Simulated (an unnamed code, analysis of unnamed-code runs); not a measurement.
# Migration in SrAl2S4 (Cccm): H turning about S, charge +1, part 2 of 2

Aim: the barrier of one jump in SrAl2S4 (Cccm) at charge +1: H turning about S. The model is a cell of 56 host atoms with 1 H put in; H is the atom that moves.

unnamed code; plane-wave PAW DFT, HSE06; nudged elastic band between two relaxed defect structures at fixed charge in a uniform background.

So far, barrier forward (eV): step 4 (nudged elastic band, charge +1) 0.340.

## (5) Single point at the start point, PBEsol

Three single points with PBEsol show how much the barrier depends on that choice; lattice and path are kept. The start is shown; top and end are run alike.

This step: plane-wave PAW DFT, PBEsol; single point of a defect supercell on a structure of the HSE06 path.

Contents of qp1.start.pbesol/input.yaml:

```yaml
crystal:
  lattice:
    - [0.0, 10.36682946, 10.41564326]
    - [5.91708172, 0.0, 10.41564326]
    - [5.91708172, 10.36682946, 0.0]
  atoms:
    - { symbol: Sr, position: [0.37364052, 0.880648, 0.12224174] }
    - { symbol: Sr, position: [0.37230216, 0.88945657, 0.63433832] }
[... 3 atom lines left out ...]
    - { symbol: Sr, position: [0.09819361, 0.63746653, 0.90757634] }
[... 3 atom lines left out ...]
    - { symbol: Al, position: [0.10530074, 0.89288239, 0.6222407] }
[... 2 atom lines left out ...]
    - { symbol: Al, position: [0.38422467, 0.62104153, 0.36115511] }
[... 12 atom lines left out ...]
    - { symbol: S, position: [0.34259816, 0.68663778, 0.56294315] }
[... 2 atom lines left out ...]
    - { symbol: S, position: [0.1741181, 0.82770409, 0.41014503] }
    - { symbol: S, position: [0.17581385, 0.82486446, 0.90788053] }
[... 10 atom lines left out ...]
    - { symbol: S, position: [0.41265591, 0.92220113, 0.33785361] }
[... 4 atom lines left out ...]
    - { symbol: S, position: [0.08156683, 0.08131578, 0.6697263] }
[... 3 atom lines left out ...]
    - { symbol: S, position: [0.08192037, 0.5851156, 0.67453345] }
[... 5 atom lines left out ...]
    - { symbol: S, position: [0.91793585, 0.91735279, 0.8348952] }
    - { symbol: H, position: [0.34965361, 0.57838778, 0.63450616] }
total_charge: 1
basis:
  ecutwfc: 420
  xc_grid: 2
hamiltonian:
  xc: pbesol
kpoints:
  mp_grid: { grid: [1, 1, 1], shift: [0.25, 0.25, 0.25] }
scf:
  occupations: { method: fixed }
  max_iter: 100
output:
  forces: true
  eigenvalues: true
checkpoint:
  write: "../qp1.start.pbesol.run"
  compress: false
  write_wavefunctions: false
  write_every: 100000
```

Started as:

```sh
$ dft run input.yaml --threads 32 --pin off --max-ram 84787MiB --backend cuda --events-out ev --progress --plain --runs-dir out --max-vram 78GiB
```

The job ended after 1.4 s (1 × NVIDIA GB200 with 32 threads of Arm Neoverse V2, shared host; peak memory 1.3 GiB).

Read from the output:

```yaml
free_energy: -64750.3248 eV
```

## (6) Barrier from single points, PBEsol

Analysis of the runs above: barrier from PBEsol single points on the HSE06 path.

It gives:

```
barrier forward  : 0.2898 eV
barrier backward : 0.3579 eV
end less start   : -0.06811 eV
```

This gives 0.290 eV against the band's 0.340 eV.

## (7) Single point at the top of the path, HSE06

A single point at the top of the band gives the levels near the gap and the populations there.

This step: plane-wave PAW DFT, HSE06; single point of a defect supercell on a structure of the HSE06 path.

Contents of qp1.top.probe/input.yaml:

```yaml
crystal:
  lattice:
    - [0.0, 10.36682946, 10.41564326]
    - [5.91708172, 0.0, 10.41564326]
    - [5.91708172, 10.36682946, 0.0]
  atoms:
    - { symbol: Sr, position: [0.37951614, 0.87729564, 0.11817783] }
    - { symbol: Sr, position: [0.36909169, 0.88594685, 0.63191174] }
[... 3 atom lines left out ...]
    - { symbol: Sr, position: [0.11186716, 0.63098693, 0.89993074] }
[... 3 atom lines left out ...]
    - { symbol: Al, position: [0.06219266, 0.94409572, 0.61199674] }
[... 2 atom lines left out ...]
    - { symbol: Al, position: [0.3836962, 0.62314232, 0.36892699] }
[... 12 atom lines left out ...]
    - { symbol: S, position: [0.32705955, 0.6672316, 0.58336149] }
[... 2 atom lines left out ...]
    - { symbol: S, position: [0.17815032, 0.82634596, 0.40018637] }
    - { symbol: S, position: [0.17852711, 0.82271166, 0.90864902] }
[... 10 atom lines left out ...]
    - { symbol: S, position: [0.41468114, 0.92137881, 0.3376782] }
[... 4 atom lines left out ...]
    - { symbol: S, position: [0.07608226, 0.09264485, 0.66870293] }
[... 3 atom lines left out ...]
    - { symbol: S, position: [0.0822086, 0.58669622, 0.6730629] }
[... 5 atom lines left out ...]
    - { symbol: S, position: [0.91505831, 0.92608047, 0.83081917] }
    - { symbol: H, position: [0.22105048, 0.6575326, 0.63294583] }
total_charge: 1
basis:
  ecutwfc: 420
  xc_grid: 2
hamiltonian:
  xc: hse06
kpoints:
  mp_grid: { grid: [1, 1, 1], shift: [0.25, 0.25, 0.25] }
scf:
  occupations: { method: fixed }
  max_iter: 100
output:
  forces: true
  eigenvalues: true
  eigenstates: { localisation: true }
  populations: true
  write_density: true
  write_potential: true
  volumetric_format: npy
  elf: true
checkpoint:
  write: "../qp1.top.probe.run"
  compress: false
  write_wavefunctions: false
  write_every: 100000
```

Run time: 6 s. Hardware: 1 × NVIDIA GB200 with 32 threads; peak memory 2.3 GiB; 29 s of CPU time.

This step gave:

| Quantity | Value |
| --- | --- |
| free energy | -65971.6058 eV |

From eigenstates.tsv, first k-point; energies on the run's zero. The participation number counts the atoms that a state is spread over, of 57; bands count from 0.

| spin | band | energy (eV) | occupation | participation | largest share on | share |
| --- | --- | --- | --- | --- | --- | --- |
| both | 154 | 3.409 | 2.00 | 23.8 | S42 | 0.07 |
| both | 155 | 3.568 | 2.00 | 27.6 | S53 | 0.07 |
| both | 156 | 3.639 | 2.00 | 31.8 | S45 | 0.06 |
| both | 157 | 3.658 | 2.00 | 27.3 | S55 | 0.07 |
| both | 158 | 3.732 | 2.00 | 23.7 | S52 | 0.06 |
| both | 159 | 3.773 | 2.00 | 20.8 | S39 | 0.07 |
| both | 160 | 8.750 | 0.00 | 12.3 | Al10 | 0.21 |
| both | 161 | 8.883 | 0.00 | 24.8 | S26 | 0.12 |
| both | 162 | 9.020 | 0.00 | 41.5 | Sr6 | 0.07 |
| both | 163 | 9.113 | 0.00 | 26.4 | Al10 | 0.13 |
| both | 164 | 9.171 | 0.00 | 41.1 | Al10 | 0.05 |

Under HSE06 at one point at (¼, ¼, ¼), the highest filled state is spread over 21 of 57 atoms, and the lowest empty one, 4.98 eV above it, is spread over 12 of 57 atoms.

The distance between the highest filled and the lowest empty level goes from 4.76 eV at the start to 4.98 eV at the top.

## (8) Outcome

```
barrier forward                         : 0.34 eV (in doubt, see below)
barrier backward                        : 0.42 eV
end less start                          : -0.08 eV
hop length                              : 1.93 Å
band iterations, as the log counts them : 10
barrier from single points, PBEsol      : 0.29 eV (in doubt, see below)
```

What this shows: The top of the band lies 0.34 eV above the start and 0.42 eV above the end. In at least one step between neighbouring images a covalent bond changes partner or an atom goes far. The images sample such a step coarsely, so the top may lie higher. For hydrogen, zero-point energy and tunnelling change the rate much, so no rate follows from this barrier alone. Across functionals on this path (HSE06 0.340 and PBEsol 0.290 eV) the forward values spread by 0.050 eV. The order of the top as a saddle was not checked for all atoms, so a bent path could be lower. No image-charge correction is applied; it largely cancels along a path if the charge stays localised alike. Keep in mind: one k-point off the zone centre stands for the whole zone.

[Logs are printed without paths, hosts, clocks, repeated set-up lines and the standing remarks that a program may print on its own settings, such as how far it seeks lower states.]

[Hosts, paths, dates, database ids (printed as entryN), source tags and the programs' standing remarks are cut or masked in the printed files.]
